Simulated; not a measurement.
# Lu_Zn (−1) in a 54-atom cell of ZnS (F-43m), part 2 of 2

Wanted: the geometry of Lu_Zn at charge −1 in ZnS (F-43m), and the states that it brings. We take a cell of 54 host atoms with 1 Zn taken out and 1 Lu put in.

Plane-wave PAW DFT, r2SCAN; relaxation and single points of a defect supercell at fixed charge in a uniform background.

So far: The starting structure; Relaxation, r2SCAN.

**3. Levels and charges at this geometry**

Level of this step: plane-wave PAW DFT, r2SCAN; single point of a charged defect supercell on the structure relaxed with r2SCAN; PAW set soft_1.

The relaxed structure is kept and the sampling changed to a 2×2×2 shifted mesh. This run also reports how far each state near the gap is spread.

The sampling is now a 2×2×2 shifted mesh.

qm1.point/input.yaml

```yaml
crystal:
  checkpoint: "../qm1.relax.run"
  host: checkpoint
total_charge: -1
basis:
  ecutwfc: 500
  xc_grid: 2
hamiltonian:
  xc: r2scan
  pseudopotentials: { kind: paw, paw: { folder: soft_1 } }
kpoints:
  mp_grid: { grid: [2, 2, 2], shift: [0.5, 0.5, 0.5] }
scf:
  occupations: { method: fermi_dirac, width: 0.01 }
  max_iter: 60
output:
  forces: true
  eigenvalues: true
  charged_corrections:
    epsilon: 6.09
    static_epsilon: 9.21
    defect_position: [0.666667, 0.333333, 0.666667]
  eigenstates: { localisation: true }
  populations: true
  band_densities: [{ bands: [v1, v1] }, { bands: [c1, c1] }]
  write_density: true
  write_potential: true
  volumetric_format: npy
checkpoint:
  read: "../qm1.relax.run"
  write: "../qm1.point.run"
  compress: false
  write_wavefunctions: false
  write_every: 100000
```

On the command line:

```
$ dft run input.yaml --threads 4 --pin off --max-ram 15073MiB --backend cpu --events-out ev --progress --plain --runs-dir out
```

Numbers of over 12 decimals in the logs are rounded to 6 here.

Output:

```text
[...]
crystal.checkpoint: the structure is that of <dir>, a `relax` run, at its step 7: its result, under r2scan at a charge of -1 e; 54 atoms read, 0 with a starting moment; crystal.structure_sha256 for this input is
Lu: projections on atomic orbitals take those of the free atom [Kr 4d10] 4f14 5s2 5p6 5d1 6s2, of charge +0.00 (hamiltonian.pseudopotentials.projection_atoms); the dataset's partial waves leave at most 4.6e-5 of an orbital's norm unspanned inside its sphere
[...]
Crystal: 54 atoms, lattice volume = 1057.178 Å³
Basis set: ecut = 500 eV, 26813 PW (Γ), exchange–correlation on 180×180×180 points (8 copies of the dense FFT grid, shifted against one another)
Bands: 304, of which v1, the nominal top of the filled ones, is band 250 counted from 1 (249 counted from 0)
Symmetry: 1 space group operations
[...]
k-points: 4 of 8 (time reversal used)
[...]
Stability of the state it starts from, as read at its close in the unpolarized treatment: not read negative (Ritz values of 1 − χ₀K, real part plus size of imaginary part, from 0.98 to 1.3, by its mixing steps under no symmetry)
[...]
SCF iter  11: F=-125712.237178 eV  HF=-125712.237178 eV  |F-HF|=1.38e-8  |Δ(HF+E_count)|=   3.99e-8  Δρ=1.78e-6  dr2=2.97e-8  dr2_τ=1.15e-9  ethr=2.00e-11  ⟨swp⟩=10.0  Hψ=10699  notcnv=0
SCF 1 converged in 11 iterations: F = -125712.237178 eV  dr2 = 2.97e-8
[...]
SCF converged after 11 iterations
Free energy (F): -125712.237178 eV
[...]
Internal energy: -125712.236621 eV  (E = F + TS)
E sigma→0 (E₀):  -125712.236900 eV
Entropy (-TS):   -0.000557 eV (-0.010 meV/atom)
Fermi energy:    9.554013 eV
[...]
--- Forces (eV/Å), atoms counted from 1 ---
  atom   1  Zn     0.02566353    -0.00075178     0.02546063
  atom   2  S     -0.06108589     0.01363505    -0.06411714
  [... 6 atoms left out ...]
  atom   9  Zn     0.19394687     0.10343358    -0.06768167
  [... 12 atoms left out ...]
  atom  22  S     -0.21806578    -0.21792043    -0.21844334
  [... 1 atom left out ...]
  atom  24  S      0.18584832     0.18890965    -0.16418765
  [... 3 atoms left out ...]
  atom  28  S      0.19261307    -0.16633389     0.19284199
  atom  29  Zn    -0.02591892     0.14809475     0.14804636
  [... 5 atoms left out ...]
  atom  35  Zn    -0.06896142     0.19424688     0.10945635
  [... 4 atoms left out ...]
  atom  40  S     -0.16607883     0.19089596     0.18856527
  [... 4 atoms left out ...]
  atom  45  Zn     0.14772798     0.14625073    -0.02651004
  [... 1 atom left out ...]
  atom  47  Lu    -0.03042911    -0.05188389    -0.02849328
  [... 3 atoms left out ...]
  atom  51  Zn     0.11027085     0.19272474    -0.06797672
  [... 3 atoms left out ...]
  max |Σ_I F_I| component: 8.14e-4 eV/Å
--- Charged-cell corrections in eV (Makov–Payne, q = -1.000 e, ε = 6.090 of the electrons, 9.210 with the ions) ---
[...]
E_corr1          = +0.335193  (monopole, q²α_M/2εL)
  F Makov-Payne    = n/a  (the rows are of the electrons' constant alone; dft place-levels tells what screens the charge)
[...]
--- Band table (eV) ---
[...]
[... further k-points left out ...]
--- Löwdin populations: 54 sites ---
  site symbol       q [e]
     0     Zn     10.6854
     1      S      7.1295
  [... 6 atoms left out ...]
     8     Zn     10.6760
  [... 12 atoms left out ...]
    21      S      6.9159
  [... 1 atom left out ...]
    23      S      6.9194
  [... 3 atoms left out ...]
    27      S      6.9200
    28     Zn     10.6800
  [... 5 atoms left out ...]
    34     Zn     10.6759
  [... 4 atoms left out ...]
    39      S      6.9194
  [... 4 atoms left out ...]
    44     Zn     10.6800
  [... 1 atom left out ...]
    46     Lu     24.5753
  [... 3 atoms left out ...]
    50     Zn     10.6759
  [... 3 atoms left out ...]
  spilling = 0.011990 (of n_electrons = 500.000000)
--- Band densities, each state counted as filled ---
  window                                       electrons  max residual (eV)  cut levels
  bands: [v1, v1]                               2.000000             3.5e-9           0
  bands: [c1, c1]                               2.000000             4.1e-4           0
```

Wall time 4.2 min (4 threads of Arm Neoverse V2, shared host); peak memory 7.3 GiB; 16 min of CPU time.

Reading the cycles: dr2 is the Hartree energy of the density residual (eV), the measure of convergence; HF is the Harris–Foulkes estimate of the energy, which meets the free energy F at convergence.

Under r2SCAN at a 2×2×2 shifted mesh the largest force component on this structure is 0.22 eV/Å, so it isn't at rest in these settings.

States next to the filling edge at the first k-point, on the run's own zero (eigenstates.tsv). The participation number counts the atoms that a state is spread over, of 54; bands count from 0.

```
spin  band  energy (eV)  occupation  participation  largest share on  share
both   244        5.240        2.00           43.8               S14   0.04
both   245        5.321        2.00           41.0               S34   0.04
both   246        5.322        2.00           40.9               S20   0.04
both   247        5.710        2.00           40.1               S18   0.04
both   248        5.710        2.00           40.1                S8   0.04
both   249        8.966        2.00           52.3               Zn3   0.02
both   250        9.601        0.02           33.9              Lu47   0.09
both   251        9.686        0.00            7.7              Lu47   0.33
both   252        9.693        0.00            7.6              Lu47   0.33
both   253        9.822        0.00           45.4              Lu47   0.06
both   254        9.881        0.00           24.9              Lu47   0.15
```

Under r2SCAN at the first k-point of a 2×2×2 shifted mesh, the highest filled state is spread over 52 of 54 atoms, and the lowest empty one, 0.64 eV above it, is spread over 34 of 54 atoms.

Valence electrons by atom (Löwdin), nearest atoms first, with the excess over far atoms of the same element, which can also hold differences between inequivalent host sites (the log counts sites from 0):

```
atom  distance from the centre (Å)  electrons  excess
Lu47                          0.02     24.575       -
 S28                          2.49      6.920  -0.213
 S22                          2.51      6.916  -0.217
 S40                          2.51      6.919  -0.213
 S24                          2.52      6.919  -0.213
Zn51                          3.87     10.676  -0.010
Zn45                          3.87     10.680  -0.006
Zn35                          3.87     10.676  -0.010
```

Smooth density of the highest filled band in the ac plane at fractional y = 0.333, through the centre, with atoms of Zn and Lu within 0.45 Å of it.

Ten steps, logarithmic in the rise over the least value, from '_' (0.04 × 1e-2 Å⁻³) to '@' (2.43 × 1e-2 Å⁻³), each cell a mean:
```
**++--::..----::__::**##====++++++++==::::****==--::::--::__..==
::----..__--==--..__::==============--::::--====--..__--==--__..
::----::..--++==--::==++++**++++==------====++++++==::::--==--..
::------::--====::::==++****##****++====++********++==--::::----
--==----------::__..==++**##########********####****++++--....--
==========------::--==++**####%%%%%%%%@@%%##########**++++------
====++====------::==++++****####%%%%@@@@@@@@%%%%####****++====++
%%**++==----::--::**@@##++++****####%%%%@@@@%%%%####****++==--##
##**++==::::::....==****========++++**##@@@@@@@@%%**++++==--::--
----==--..::----::..::----------------==##%%%%@@@@##++==--::::--
========::--====--::::--======++++==----++##%%%%%%##**++----====
++++====------==--::::--====++++**++==--++**##%%%%%%##**==--++**
**++++====----::....----======++++++==--==**##########**++====++
++++++======----::----================--==++**########****++==++
==++++++====--------====++============--====++************++====
%%++++==----::::::==##**======----------**%%**++++++++++++====##
%%##++==::::::......++**==----::::::..::==####==----------::..++
::--==--....----..__..::----::..------....--::--::____::--::____
--======::::====--::..--------::--====--..::------::::======--::
--========------::::::----==------------::::------------====----
--==========--::....----========----::..::----====----::::..__::
======================++++++++========--====++======----::::::--
================--++**==++++++++++======++**==++++==----------==
##++====--------::**@@##==++++**++++==--++@@##======--::::::--##
```
Columns run along a (11.4 Å), rows up along c (11.4 Å). Atoms in or near the plane, at fractional coordinates: Zn at (0.00, 0.00), Zn at (0.00, 0.33), Zn at (0.00, 0.67), Zn at (0.32, 0.00), Zn at (0.33, 0.33), Zn at (0.33, 0.67), Zn at (0.67, 0.01), Zn at (0.67, 0.33), Lu at (0.67, 0.67).

Smooth density of the lowest empty band in the ac plane at fractional y = 0.333, through the centre, with atoms of Zn and Lu within 0.45 Å of it.

Values in units of 1e-2 Å⁻³, 13 rows by 16 columns, each cell a mean:
```
0.3 0.2 0.1 0.1 0.1 0.3 0.3 0.1 0.2 0.3 0.4 0.4 0.2 0.2 0.2 0.2
0.2 0.2 0.1 0.2 0.1 0.1 0.2 0.1 0.3 0.3 0.4 0.7 0.4 0.1 0.4 0.1
0.1 0.2 0.2 0.1 0.1 0.2 0.2 0.3 0.4 0.7 1.1 1.4 1.0 0.5 0.2 0.1
0.3 0.3 0.2 0.2 0.2 0.4 0.4 0.4 0.7 1.4 2.2 2.6 1.8 0.9 0.5 0.4
0.8 0.3 0.1 0.1 0.2 0.7 0.4 0.3 0.4 1.8 3.4 2.2 1.6 0.7 0.3 0.5
0.3 0.3 0.1 0.2 0.1 0.2 0.4 0.3 0.2 0.5 1.3 1.3 0.8 0.4 0.3 0.3
0.1 0.1 0.1 0.1 0.1 0.0 0.1 0.1 0.2 0.2 0.3 0.5 0.4 0.2 0.1 0.1
0.2 0.1 0.1 0.1 0.1 0.2 0.2 0.1 0.2 0.4 0.4 0.4 0.3 0.2 0.2 0.2
0.5 0.2 0.0 0.1 0.1 0.4 0.2 0.1 0.1 0.2 0.7 0.4 0.2 0.1 0.2 0.3
0.2 0.2 0.1 0.2 0.1 0.1 0.2 0.1 0.2 0.1 0.2 0.2 0.1 0.1 0.1 0.1
0.1 0.2 0.1 0.2 0.1 0.0 0.1 0.1 0.1 0.2 0.1 0.2 0.2 0.1 0.1 0.1
0.2 0.1 0.1 0.2 0.1 0.1 0.1 0.1 0.1 0.2 0.3 0.3 0.2 0.2 0.2 0.2
0.5 0.2 0.1 0.2 0.2 0.5 0.2 0.1 0.2 0.4 0.8 0.4 0.2 0.1 0.2 0.3
```
Columns run along a (11.4 Å), rows up along c (11.4 Å). Atoms in or near the plane, at fractional coordinates: Zn at (0.00, 0.00), Zn at (0.00, 0.33), Zn at (0.00, 0.67), Zn at (0.32, 0.00), Zn at (0.33, 0.33), Zn at (0.33, 0.67), Zn at (0.67, 0.01), Zn at (0.67, 0.33), Lu at (0.67, 0.67).

Valence density in the ac plane at fractional y = 0.333, through the centre, with atoms of Zn and Lu within 0.45 Å of it. It is the smooth field of the valence electrons, not physical close to the nuclei.

Ten steps, logarithmic in the rise over the least value, from '_' (0 e/Å³) to '@' (37 e/Å³), each cell a mean:
```
%%**--............--####==..............--####==............::++
----::......::::....::::::......::::........::::......::::......
________....::::::....________....::::....__________..::::::....
____________..::::....____________........____________....::....
______________........______________......______________........
..____________........______________..::::::______________......
==::__________..::++++--..__________::++##**==..__________..--++
@@**::________..::##@@##--..________::++%%@@%%++..________..--%%
####--............--####==............--**%%%%**--............==
::--::......::::....::--::..............::==++==::..............
________....::::::....________....::::....__....____....::::....
____________..::::....__________....::....____________....::....
______________........____________........________________......
________________......______________........______________......
--..____________::==++--..__________..::====::____________..--==
%%++::__________::**@@%%==..________..--##@@##--..________..==%%
%%##--............--##%%++::............==%%%%==............::**
----::......::::......--::......::::::....::----......::::......
......__....::::::....________....::::::........__....::::::....
____________..::::....__________....::::..____________....::....
______________........______________......______________........
..____________........______________........______________......
==..__________..--++++--..__________..--++**--..__________..--++
@@++::________..--##@@##--..________..--##@@##--..________..==%%
```
Columns run along a (11.4 Å), rows up along c (11.4 Å). Atoms in or near the plane, at fractional coordinates: Zn at (0.00, 0.00), Zn at (0.00, 0.33), Zn at (0.00, 0.67), Zn at (0.32, 0.00), Zn at (0.33, 0.33), Zn at (0.33, 0.67), Zn at (0.67, 0.01), Zn at (0.67, 0.33), Lu at (0.67, 0.67).

From the caveats of place-levels on the r2SCAN run of this state at a 2×2×2 shifted mesh, each cut to its opening words:

- charge −1: how wide its charge is, is not read beside other atoms or cores, and a band state would take no correction
- charge −1: the host's ions (past the first shell or, of a walk that freed a part, those that it held) aren't shown at rest: they stand up to 0.080 Å off their sites, 2.79 [...]

**4. What came out**

```yaml
charge: −1
total_moment: none, the run has no spin polarisation
energy_over_the_lowest_state_of_this_charge_uncorrected: 0.03 eV
energy_gained_in_the_first_finished_relaxation_of_this_state_as_set_up: 1.42 eV, from the randomly displaced start
largest_displacement_from_the_ideal_sites: 0.18 Å
neighbours_of_lu47: S 2.50, S 2.51, S 2.51, S 2.51, Zn 3.86, Zn 3.86, Zn 3.87, Zn 3.87, Zn 3.88, Zn 3.88, Zn 3.88, Zn 3.88, Zn 3.88, Zn 3.88 Å
move_of_lu47_off_its_site: 0.02 Å
highest_filled_state_at_the_first_k_point: spread over 52 of 54 atoms
lowest_empty_state_at_the_first_k_point: 0.64 eV above it, spread over 34 of 54 atoms
```

What this shows: At charge −1 the cell relaxes by 1.42 eV from its start (a figure that depends in part on that start) in its first finished relaxation; after the last one (r2SCAN) atoms stand up to 0.18 Å from the ideal sites; at the first k-point the highest filled state is spread over 52 of 54 atoms and the lowest empty one lies 0.64 eV above it. place-levels (r2SCAN) holds charge −1 at 2 μB (lowest) and 0 μB (0.03 eV over the lowest), and puts (0/−1) at 3.16 eV (with band filling) above the valence top, with a gap of 2.70 eV. Another run of this charge, with another spin or start, lies 0.03 eV lower under r2SCAN at a 2×2×2 shifted mesh, a margin that sampling or further relaxation can turn. The energy fell by 1.423 eV from the randomly displaced start; against the sites as typed, S24 ends farthest off, by 0.18 Å, once the mean shift is taken out. Limits: r2SCAN makes the gap too small and tends to spread out bound carriers; spin–orbit coupling, which can matter with heavy atoms, is left out; force components of up to 0.22 eV/Å remain in a run at the final settings.

[Logs are printed without paths, hosts, clocks, repeated set-up lines and the standing remarks that a program may print on its own settings, such as how far it seeks lower states.]

[Hosts, paths, dates, database ids (printed as entryN), source tags and the programs' standing remarks are cut or masked in the printed files.]

[A defect's name tells the site on which it was built; relaxed atoms can leave that site.]

[For some hosts the program warned that the k-mesh of the response run may be too coarse for force constants and the static dielectric constant; such warnings are not shown here.]
